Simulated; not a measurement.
# Effective band structure of InAu3

How much of the parent's band structure survives the superstructure in InAu3? Spin–orbit coupling is left out of the bands unless a step names it.

Calculated with an electronic-structure code; DFT, LDA, plane-wave PAW, default files, scalar-relativistic, in the first sound run; inputs show where later runs differ.

**1. The structure**

It takes space group Pmmn (No. 59, orthorhombic). The conventional cell has a = 4.746 Å, b = 5.864 Å, c = 5.168 Å, α = 90.00°, β = 90.00°, γ = 90.00°. Nearest to Au lie 8 Au at 2.91 to 2.98 Å and 4 In at 2.91 to 2.98 Å. Nearest to Au lie 8 Au at 2.91 to 2.98 Å and 4 In at 2.93 to 2.95 Å. Nearest to In lie 12 Au at 2.91 to 2.98 Å. Farther neighbours are not listed.

**2. Unfolding onto the small cell**

The supercell folds the bands of 4 small cells together. Projecting each state on the small cell's wave vectors undoes that and gives the initial-state part of what angle-resolved photoemission maps, without matrix elements.

input.yaml reads:

```yaml
crystal:
  lattice:
    - [4.746, 0.0, 0.0]
    - [0.0, 5.864, 0.0]
    - [0.0, 0.0, 5.168]
  atoms:
    - { symbol: Au, position: [0.5, 0.25, 0.833] }
    - { symbol: Au, position: [0.5, 0.75, 0.833] }
    - { symbol: Au, position: [0.0, 0.75, 0.167] }
    - { symbol: Au, position: [0.0, 0.25, 0.167] }
    - { symbol: Au, position: [0.0, 0.5, 0.67] }
    - { symbol: Au, position: [0.5, 0.0, 0.33] }
    - { symbol: In, position: [0.5, 0.5, 0.33] }
    - { symbol: In, position: [0.0, 0.0, 0.67] }
kpoints:
  mp_grid: { grid: [8, 6, 8] }
  band_path:
    path:
      - [0.0, 0.0, 0.0]
      - [0.5, 0.0, 0.0]
      - [0.5, 0.5, 0.0]
      - [0.0, 0.5, 0.0]
      - [0.0, 0.0, 0.0]
      - [0.0, 0.0, 0.5]
      - [0.5, 0.0, 0.5]
      - [0.5, 0.5, 0.5]
      - [0.0, 0.5, 0.5]
      - [0.0, 0.0, 0.5]
    npoints: 5
scf:
  occupations: { method: fermi_dirac, width: 0.05 }
  n_extra_bands: 11
hamiltonian:
  xc: lda
  pseudopotentials: { kind: paw }
output:
  forces: true
  stress: true
  dos:
    projected: true
    de: 0.05
    e_range: [-30, 12]
    nscf_kmesh: { grid: [10, 8, 10] }
  fatbands: true
  eigenstates:
    kpoints:
      - [0.0, 0.0, 0.0]
      - [0.0, 0.08278433, 0.04212267]
      - [0.0, 0.16556867, 0.08424533]
      - [0.0, 0.248353, 0.126368]
      - [0.0, 0.33113733, 0.16849067]
      - [0.0, 0.41392167, 0.21061333]
      # [... 48 more points ...]
      - [0.5, -0.28253633, -0.07330217]
      - [0.5, -0.337726, 0.010943]
    e_range: [-9.0, 4.0]
    unfold: { supercell_matrix: [[0, 0, 1], [2, 0, 0], [1, 2, 0]] }
```

On the command line:

```sh
> dft run input.yaml --threads 4 --pin off --max-ram 10240MiB --backend cpu --events-out ev --progress --plain --runs-dir out
```

Numbers of over 12 decimals in the logs are rounded to 6 here.

Log:

```text
scf.n_extra_bands = 11 over 70 filled bands (N_el = 140.0): the run solves 81 bands
Engine: dft, x86_64-unknown-linux-gnu
Pseudopotentials: kind: paw
Pseudopotential: Au, paw, valence charge 19, recommended cutoff 420 eV (normal), Au.paw
Pseudopotential: In, paw, valence charge 13, recommended cutoff 420 eV (normal), In.paw
Functional definition: SPW92
  exchange = slater_x
  correlation = pw_c
Crystal: 8 atoms, lattice volume = 143.828 Å³
Basis set: ecut = 420 eV, 2801 PW (Γ)
Bands: 81, of which v1, the nominal top of the filled ones, is band 70 counted from 1 (69 counted from 0)
Symmetry: 8 space group operations
Space group: Pmmn (ITA 59), of the structure as read, at distance tolerance 5.2e-5 Å
k-points: 100 of 384
Non-local potential: Au, projectors of the file, l = 0: 3, l = 1: 2, l = 2: 2, l = 3: 1
Non-local potential: In, projectors of the file, l = 0: 2, l = 1: 2, l = 2: 2, l = 3: 2
PAW form: soft (Blöchl's): semilocal exchange-correlation on the pseudo side does not see the compensation charge
PAW frozen core: Au, regenerated for the run's functional, and the local potential with it (the file was generated under x = pbe(κ = 0.804, μ = 0.219515), c = pbe(β = 0.066725))
PAW frozen core: In, regenerated for the run's functional, and the local potential with it (the file was generated under x = pbe(κ = 0.804, μ = 0.219515), c = pbe(β = 0.066725))
PAW one-centre angular grid: Au, 590 points (default); XC on 64 Gauss nodes
PAW one-centre angular grid: In, 590 points (default); XC on 64 Gauss nodes
Initial density: superposition of atomic densities (neutral atoms: chi_scale 0, normalization atom), corrected by the library's trained network
Initial wavefunctions: pseudopotential atomic-orbital guess
Functional: x = slater, c = lda
SCF iter   1: F=—  HF=-88105.129601 eV  |F-HF|=—  |Δ(HF+E_count)|=         —  Δρ=8.55e-3  dr2=6.08e-2  ethr=1.77e-3  ⟨swp⟩=6.0  Hψ=27744  notcnv=0  defer=19
preconditioner: auto → Kerker (q_TF=auto, 2.716 Å⁻¹)  [metal: Δε(μ)=0.051 eV  Ē_g=10.831 eV  σ=0.050 eV  W_gap=0.24  n_scr=44 (ndim 8)  ℏωp=29.7 eV  f_vac=0.000  D(μ)=2.31/eV (n_scr^D=14)]
SCF iter   2: F=—  HF=-88105.117496 eV  |F-HF|=—  |Δ(HF+E_count)|=   1.21e-2  Δρ=4.11e-3  dr2=1.27e-2  ethr=4.34e-5  ⟨swp⟩=2.0  Hψ=12436  notcnv=0  defer=211
SCF iter   3: F=—  HF=-88105.113200 eV  |F-HF|=—  |Δ(HF+E_count)|=   4.30e-3  Δρ=6.57e-4  dr2=5.11e-4  ethr=9.10e-6  ⟨swp⟩=2.1  Hψ=10734  notcnv=0  defer=211
SCF iter   4: F=—  HF=-88105.113112 eV  |F-HF|=—  |Δ(HF+E_count)|=   8.83e-5  Δρ=1.32e-4  dr2=3.65e-5  ethr=3.65e-7  ⟨swp⟩=2.0  Hψ=14660  notcnv=0  defer=211
SCF iter   5: F=—  HF=-88105.113102 eV  |F-HF|=—  |Δ(HF+E_count)|=   9.23e-6  Δρ=4.31e-5  dr2=4.65e-6  ethr=2.60e-8  ⟨swp⟩=2.0  Hψ=11362  notcnv=0  defer=211
SCF iter   6: F=—  HF=-88105.113101 eV  |F-HF|=—  |Δ(HF+E_count)|=   1.22e-6  Δρ=1.27e-5  dr2=2.18e-7  ethr=3.32e-9  ⟨swp⟩=2.0  Hψ=12362  notcnv=0  defer=211
SCF iter   7: F=-88105.113101 eV  HF=-88105.113101 eV  |F-HF|=7.64e-9  |Δ(HF+E_count)|=   5.73e-8  Δρ=3.36e-6  dr2=1.47e-8  ethr=7.14e-11  ⟨swp⟩=8.8  Hψ=32464  notcnv=0
SCF 1 converged in 7 iterations: F = -88105.113101 eV  dr2 = 1.47e-8
  greatest PAW one-centre occupation: 1.003 electrons in one spin orbital (limit 2), on the Au atom at site 5 (counted from 0), in its partial waves of l = 0
NSCF: frozen V_eff on 46 k-points
NSCF: frozen V_eff on 180 k-points
[...]
SCF converged after 7 iterations
Free energy (F): -88105.113101 eV
Harris-Foulkes:  -88105.113101 eV  (|F-HF|=7.64e-9)
Internal energy: -88105.093562 eV  (E = F + TS)
E sigma→0 (E₀):  -88105.103331 eV
Entropy (-TS):   -0.019540 eV (-2.442 meV/atom)
Fermi energy:    18.446844 eV
--- Per-component energies (eV) ---
  E_band       = -1372.215357
  E_kinetic    = 4120.676253
  E_local      = -12828.221640  (includes V_loc(G=0)·N_el)
  E_nonlocal   = 1226.560304
  E_hartree    = 5388.130497
  E_xc         = -1788.690540
  E_vxc        = -1854.336388  (∫ρ·V_xc dr)
  E_paw        = -64573.563799  (= ΣΔE_a)
  E_vpaw       = -2813.152116  (= ΣTr[D̂ρ^β])
  E_aug_tail   = 0.007845  (compensation charges beyond the density's cutoff)
  E_ewald      = -19653.697860
  E_core_change = 3.705379  (= ΣΔE_core)
  E_smearing   = -0.019540  (= −TS)
  E_closure    = -0.000000  (closes the sum)
  Σ components = -88105.113101   (vs F -88105.113101, Δ=0.00e0)
--- Forces (eV/Å), atoms counted from 1 ---
  atom   1  Au     0.00000000    -0.08026531    -0.01931044
  atom   2  Au     0.00000000     0.08026531    -0.01931044
  atom   3  Au    -0.00000000    -0.08026531     0.01931044
  atom   4  Au    -0.00000000     0.08026531     0.01931044
  atom   5  Au     0.00000000     0.00000000    -0.07318891
  atom   6  Au     0.00000000     0.00000000     0.07318891
  atom   7  In     0.00000000     0.00000000     0.04698804
  atom   8  In     0.00000000     0.00000000    -0.04698804
  max |Σ_I F_I| component: 7.81e-18 eV/Å
--- Stress (GPa, compression-positive) ---
       -5.065726       0.000000       0.000000
        0.000000      -4.196870       0.000000
        0.000000       0.000000      -4.513660
  P = ⅓ Tr σ = -4.5921 GPa (-45.921 kbar)
--- Band table (eV; the first three rows and the last of 100) ---
  k-point 0: bands = [... 66 lower, 16.2907, 16.8599, 17.3183, 17.9390, 19.5903, 20.0644, 20.9529, 21.7650, ... 7 higher]
  k-point 1: bands = [... 66 lower, 16.1667, 16.7730, 17.3121, 19.0325, 19.5599, 19.8790, 20.3314, 21.7036, ... 7 higher]
  k-point 2: bands = [... 66 lower, 15.9860, 17.3107, 17.6722, 19.1695, 19.4348, 19.5329, 20.7258, 21.0661, ... 7 higher]
  k-point 99: bands = [... 66 lower, 15.8366, 15.8366, 16.1183, 16.1183, 16.3388, 16.3388, 24.3148, 24.3148, ... 7 higher]
```

Run time: 37 s. Hardware: 4 threads of Intel Xeon Platinum 8488C (Sapphire Rapids), shared host; peak memory 1.4 GiB.

Numbers from this step:

* free energy: -88105.1131 eV
* energy at zero smearing: -88105.1033 eV
* smearing term TS: 0.01954 eV
* Fermi energy: 18.45 eV
* symmetry operations: 8
* pressure: -4.592 GPa
* zero of energy: Fermi level
* share of occupied states in no projected shell: 0.0087 of the occupied states in the window
* DOS at the Fermi level: 2.697 states/eV/cell

A(k,E), total over k along the path and E. Zero: Fermi level.

Ten even steps from '0' (0.01 eV⁻¹) to '9' (3.08 eV⁻¹), each cell a mean:
```
000032001011320000100000011015
000110000122020000000000014468
001322000211021002000000003425
333311000121123331000000000040
002001100420002000000000000030
002000114300001100000000000210
010000134110000100000000001400
010000230020000100000000016200
110000200002000020000000033100
300002210002100032000000241110
321246444332432235221235755433
654443235556554457755655566533
765554444443457887998787655554
577754443344566765545545655556
789888886555556666687777421256
446654344555565444677876545576
333554357888864433334333444569
222234655443223222211112355432
111111111113101111111112311110
100012110000200001000013110100
100020000000110011120152111000
000110000000020000015720000000
```
Columns: k along the path (Å⁻¹) from 0 to 5.96 (not evenly spaced); rows upwards: E (eV) from -8.66 to 2.94.

The electronic bands at the labelled points (eV, zero at the Fermi level; # counts the bands kept):

```
          point    #33    #34    #35    #36    #37    #38   #39   #40
              Γ  -2.12  -1.55  -1.09  -0.47   1.18   1.65  2.54  3.35
0.40 of the way  -2.33  -1.68  -0.98  -0.53   1.58   2.01  2.78  2.94
              X  -1.15  -1.15  -0.88  -0.88  -0.40  -0.40  1.69  1.69
0.40 of the way  -2.12  -2.12  -0.56  -0.56   1.29   1.29  1.72  1.72
              S  -2.65  -2.65   0.99   0.99   1.36   1.36  2.23  2.23
0.40 of the way  -1.91  -1.91   0.12   0.12   0.94   0.94  2.94  2.94
              Y  -0.60  -0.60   0.39   0.39   0.99   0.99  1.26  1.26
0.40 of the way  -1.08  -0.53  -0.46   0.41   0.41   1.22  1.69  1.71
              Γ  -2.12  -1.55  -1.09  -0.47   1.18   1.65  2.54  3.35
0.60 of the way  -2.28  -1.09  -0.34   0.45   0.70   1.07  2.20  3.27
              Z  -1.45  -0.98  -0.73  -0.03   0.94   1.20  1.69  1.90
0.60 of the way  -2.10  -1.64  -1.58  -1.42  -0.72  -0.32  2.03  2.71
              U  -2.53  -2.53  -1.14  -1.14  -0.96  -0.96  1.76  1.76
0.40 of the way  -2.52  -2.52  -1.72  -1.72  -1.50  -1.50  2.72  2.72
              R  -2.57  -2.57  -2.29  -2.29  -2.07  -2.07  5.90  5.90
0.60 of the way  -2.52  -2.52  -0.06  -0.06   0.17   0.17  4.04  4.04
              T  -2.62  -2.62   1.20   1.20   2.67   2.67  3.08  3.08
0.40 of the way  -2.53  -2.47   0.99   1.60   2.00   2.12  2.25  2.63
              Z  -1.45  -0.98  -0.73  -0.03   0.94   1.20  1.69  1.90
```

Of the projections kept (Au s, Au d, In s, In p, not projected), the largest for each band there; the rest of the weight can lie on other orbitals:

```csv
point,#33,#34,#35,#36,#37,#38,#39,#40
Γ,In p 0.85,Au d 0.42,Au d 0.64,Au d 0.38,Au s 0.50,In s 0.55,Au s 0.58,In p 0.64
X,In p 0.58,In p 0.58,Au d 0.34,Au d 0.34,Au d 0.41,Au d 0.41,Au s 0.54,Au s 0.54
S,Au d 0.95,Au d 0.95,In s 0.27,In s 0.27,not projected 0.42,not projected 0.42,In p 0.49,In p 0.49
Y,Au s 0.37,Au s 0.37,Au s 0.35,Au s 0.35,In p 0.60,In p 0.60,Au s 0.51,Au s 0.51
Γ,In p 0.85,Au d 0.42,Au d 0.64,Au d 0.38,Au s 0.50,In s 0.55,Au s 0.58,In p 0.64
Z,Au d 0.36,Au d 0.55,Au s 0.32,Au d 0.38,Au s 0.43,not projected 0.49,In p 0.70,Au s 0.65
```

Peaks of A(k,E) at the labelled points: for each region the eleven nearest the zero at most, each over 6 % of that point's highest, and the highest may be left out; weight and spread sum the levels within three half widths or 0.3 eV, so near peaks share levels. Peaks of the spectral function, the first 40 of 58 rows:

```
point  weight on  E (eV)  A (1/eV)  weight near the peak  rms spread of levels (eV)
    Γ      total    -7.7     0.913                 0.407                          0
    Γ      total   -6.62     0.677                 0.425                      0.197
    Γ      total      -6     1.109                 0.773                      0.196
    Γ      total   -5.52     1.545                 1.162                      0.229
    Γ      total   -5.14     1.508                 1.688                      0.324
    Γ      total   -4.52     2.638                 2.081                      0.188
    Γ      total   -3.62      2.39                 2.292                       0.22
    Γ      total   -3.28      2.87                 2.194                       0.22
    Γ      total   -2.52       1.3                 1.536                      0.272
    Γ      total   -2.12     2.289                 1.314                       0.18
    Γ      total    1.18     1.881                 0.877                          0
    M      total   -5.56     1.104                 0.814                      0.222
    M      total   -4.84     2.883                 2.358                       0.18
    M      total   -4.62      2.95                 2.793                      0.235
    M      total   -3.46     1.721                 0.929                      0.121
    M      total    -2.7     1.494                 1.233                      0.171
    M      total   -2.52      1.59                 1.233                      0.171
    M      total   -1.44     1.152                 0.922                      0.229
    M      total   -0.98      1.43                 0.954                      0.138
    M      total   -0.74     1.353                 0.954                      0.138
    M      total   -0.02     1.108                 0.473                          0
    M      total    0.94      0.18                 0.084                      0.127
    K      total   -4.74     1.942                  1.74                      0.259
    K      total    -4.5     1.746                 1.369                      0.183
    K      total   -3.86     1.214                 0.835                      0.223
    K      total    -3.4     2.065                 1.192                      0.183
    K      total   -2.92     2.314                 1.711                      0.222
    K      total   -0.98     0.406                 0.138                          0
    K      total   -0.44     0.546                 0.213                      0.082
    K      total    0.36     2.196                  1.59                      0.125
    K      total    0.58     2.259                  1.59                      0.125
    K      total    1.22     0.562                 0.189                       0.19
    K      total     1.7     1.919                 0.896                      0.034
    A      total   -6.86     0.481                  0.17                          0
    A      total   -6.36     0.372                 0.073                          0
    A      total   -5.56     2.309                 1.291                      0.182
    A      total   -4.96     4.874                 2.377                        0.1
    A      total   -4.06     2.038                 0.911                      0.099
    A      total   -3.54     4.331                 2.659                      0.161
    A      total   -2.52     0.731                 0.247                          0
```

The DOS has structure finer than the step of the table below, so its rows give means over 1 eV, whole bins alone (the curve runs from -16.2 to 5.17 eV). Peaks (eV: height): total -14.7: 145, -5.5: 19.6; Au 5d -5.5: 18.2, -4.4: 15.8, -3.7: 15.5, -3.4: 18.4; Au 6s -7.0: 1.64, -6.3: 1.42, 2.1: 1.55, 3.8: 1.25; In 5p -7.0: 1.36, -4.4: 0.873, 3.8: 1.08, 4.6: 1.12; In 5s -7.8: 2.02, -6.9: 0.430, 2.1: 0.542.

* holds the states left over by the projection beside any projected weight of its own. DOS against E, zero at the Fermi level; means over each step; values in states/eV/cell:

```csv
E (eV),total,Au 5d,Au 6s,In 5p,In 5s,Au 6p*,In 4d
-15,20.0,0.115,0.0637,0.00450,8.5e-4,0.00188,19.8
-14,0,0,0,0,0,0,0
-13,0,0,0,0,0,0,0
-12,0,0,0,0,0,0,0
-11,0.00340,0,0.00247,5.3e-5,8.6e-4,1.2e-5,0
-10,0.511,0.00532,0.327,0.0413,0.134,0.00316,2.8e-4
-9,1.14,0.0698,0.559,0.153,0.340,0.0112,0.00176
-8,2.37,0.688,0.539,0.194,0.925,0.0256,0.00397
-7,3.91,2.03,0.872,0.710,0.257,0.0294,0.0141
-6,13.4,11.5,0.958,0.686,0.102,0.0751,0.0580
-5,14.7,13.4,0.334,0.623,0.114,0.133,0.0261
-4,14.8,13.8,0.228,0.494,0.0917,0.119,0.0361
-3,13.5,12.6,0.284,0.309,0.144,0.109,0.0207
-2,3.68,2.44,0.409,0.522,0.187,0.121,0.00570
-1,2.66,1.01,0.475,0.744,0.243,0.182,0.00440
0,2.56,0.658,0.557,0.742,0.336,0.259,0.00407
1,2.21,0.376,0.636,0.591,0.345,0.261,0.00299
2,2.58,0.300,1.07,0.497,0.366,0.341,0.00353
3,2.98,0.252,1.11,0.851,0.194,0.572,0.00292
4,2.99,0.177,0.972,0.917,0.0861,0.833,0.00214
```

Sums over each group's atoms; a table of it gives point samples, which can step over narrow peaks. Table of DOS of the group by E, zero at the Fermi level; values in states/eV:

| E (eV) | Au1: Au 5d | Au5: Au 5d | In7: In 5p | Au1: Au 6s | In7: In 5s | Au5: Au 6s | In7: In 4d |
| --- | --- | --- | --- | --- | --- | --- | --- |
| -11 | 0 | 0 | 0 | 0 | 0 | 0 | 0 |
| -10 | 0.00254 | 0.00117 | 0.0385 | 0.231 | 0.138 | 0.118 | 2.2e-4 |
| -9 | 0.0410 | 0.0185 | 0.153 | 0.366 | 0.340 | 0.204 | 0.00174 |
| -8 | 0.666 | 0.373 | 0.265 | 0.567 | 1.40 | 0.194 | 0.00584 |
| -7 | 2.03 | 0.908 | 1.23 | 0.944 | 0.394 | 0.533 | 0.0211 |
| -6 | 8.26 | 4.05 | 0.651 | 0.614 | 0.0929 | 0.512 | 0.0738 |
| -5 | 8.36 | 4.57 | 0.593 | 0.204 | 0.100 | 0.0697 | 0.0218 |
| -4 | 9.72 | 4.19 | 0.413 | 0.195 | 0.0898 | 0.0408 | 0.0466 |
| -3 | 7.28 | 3.47 | 0.261 | 0.131 | 0.107 | 0.0874 | 0.0182 |
| -2 | 1.04 | 0.615 | 0.506 | 0.252 | 0.191 | 0.149 | 0.00536 |
| -1 | 0.770 | 0.308 | 0.774 | 0.348 | 0.246 | 0.141 | 0.00442 |
| 0 | 0.468 | 0.212 | 0.791 | 0.389 | 0.339 | 0.182 | 0.00427 |
| 1 | 0.260 | 0.139 | 0.641 | 0.454 | 0.382 | 0.236 | 0.00323 |
| 2 | 0.241 | 0.117 | 0.478 | 0.807 | 0.477 | 0.495 | 0.00434 |
| 3 | 0.160 | 0.0810 | 0.829 | 0.713 | 0.185 | 0.370 | 0.00276 |
| 4 | 0.105 | 0.0508 | 0.805 | 0.584 | 0.0786 | 0.321 | 0.00196 |
| 5 | 0.0917 | 0.0426 | 0.975 | 0.548 | 0.0369 | 0.234 | 0.00149 |

This run's widths, added to any smearing of the DOS itself: Gaussian 0.2 eV, Lorentzian 0.1 eV plus 0.05 an eV of depth. The intensity by binding energy, zero at the Fermi level; values in % of the maximum within 13 eV:

```
binding energy (eV)  21.2 eV  40.8 eV  1486.7 eV  5414.7 eV  5950 eV
                 -1    0.859    0.863      0.943      0.899    0.901
                  0     5.14     3.97       4.88       5.42     5.54
                  1     11.5     9.53       10.9       11.7     11.9
                  2     19.7     18.4       19.4       20.0     20.1
                  3     79.5     79.4       79.5       79.6     79.7
                  4     92.3     91.9       92.1       92.0     92.0
                  5     88.4     87.7       88.0       88.1     88.2
                  6     74.7     73.8       75.0       75.6     75.7
                  7     21.5     19.9       21.9       23.0     23.3
                  8     8.21     7.85       10.2       11.6     11.9
                  9     2.68     2.54       4.07       4.60     4.79
                 10     1.24     1.52       2.65       2.45     2.54
                 11    0.678     1.42       2.44       1.36     1.34
                 12        -     1.92       3.65       1.49     1.42
                 13        -     3.95       8.14       2.74     2.57
                 14        -     17.5       37.3       11.5     10.7
                 15        -     40.8       87.5       26.7     24.8
                 16        -     6.00       12.7       3.99     3.72
```

Maxima picked by a test of local sharpness, so broad peaks and shoulders can be missing; peaks within 0.45 eV of a curve's cut are left out. Valence peaks, by row:

```csv
photon energy (eV),binding energy (eV),height (% of the maximum within 13 eV),main shell,its share (%)
21.2,5.5,96.89,Au 5d,98.02
21.2,4.4,93.66,Au 5d,97.86
21.2,3.4,100,Au 5d,98.88
40.8,14.7,59.96,In 4d,98.64
40.8,5.5,96.19,Au 5d,99.56
40.8,4.4,92.76,Au 5d,99.63
40.8,3.4,100,Au 5d,99.7
1487,14.7,128.6,In 4d,99.32
1487,7.8,11.02,Au 5d,75.72
1487,5.5,96.78,Au 5d,98
1487,4.4,93.02,Au 5d,98.4
1487,3.4,100,Au 5d,98.74
5415,14.7,39.22,In 4d,97.61
5415,7.85,12.34,Au 5d,66.64
5415,5.5,97.02,Au 5d,97.56
5415,4.4,93.06,Au 5d,98.16
5415,3.4,100,Au 5d,98.54
5950,14.7,36.39,In 4d,97.39
5950,7.85,12.66,Au 5d,64.86
5950,5.5,97.1,Au 5d,97.39
5950,4.4,93.07,Au 5d,98.05
5950,3.4,100,Au 5d,98.45
```

Shapes are the site's partial DOS without matrix elements, which overweights lines from ligand s bands. Table of intensity, Au L-beta5 by emission energy less the core level's binding energy, zero at the Fermi level; read off at these points:

```csv
emission energy less the core level's binding energy (eV),"intensity, Au L-beta5 (% of the unpolarised maximum)"
-16.00,7.08
-15.50,7.72
-15.00,8.44
-14.50,9.25
-14.00,10.2
-13.50,11.2
-13.00,12.5
-12.50,13.9
-12.00,15.7
-11.50,17.8
-11.00,20.2
-10.50,23.2
-10.00,26.9
-9.50,31.3
-9.00,36.6
-8.50,42.9
-8.00,50.3
-7.50,58.7
-7.00,67.8
-6.50,77.1
-6.00,85.8
-5.50,92.9
-5.00,97.8
-4.50,99.9
-4.42,100.0
-4.00,99.0
-3.50,95.2
-3.00,88.9
-2.50,80.7
-2.00,71.5
-1.50,62.2
-1.00,53.5
-0.50,45.8
0.00,39.0
0.50,33.3
1.00,28.5
```

(Continued in part 2 of 3.)

[Logs are printed without paths, hosts, clocks, repeated set-up lines and the standing remarks that a program may print on its own settings, such as how far it seeks lower states.]

[Hosts, paths, dates, database ids (printed as entryN), source tags and the programs' standing remarks are cut or masked in the printed files.]

[Maps of the electrostatic potential energy from the program leave out the sawtooth potential of an applied field or a dipole correction, so their vacuum need not be flat; work functions include it.]
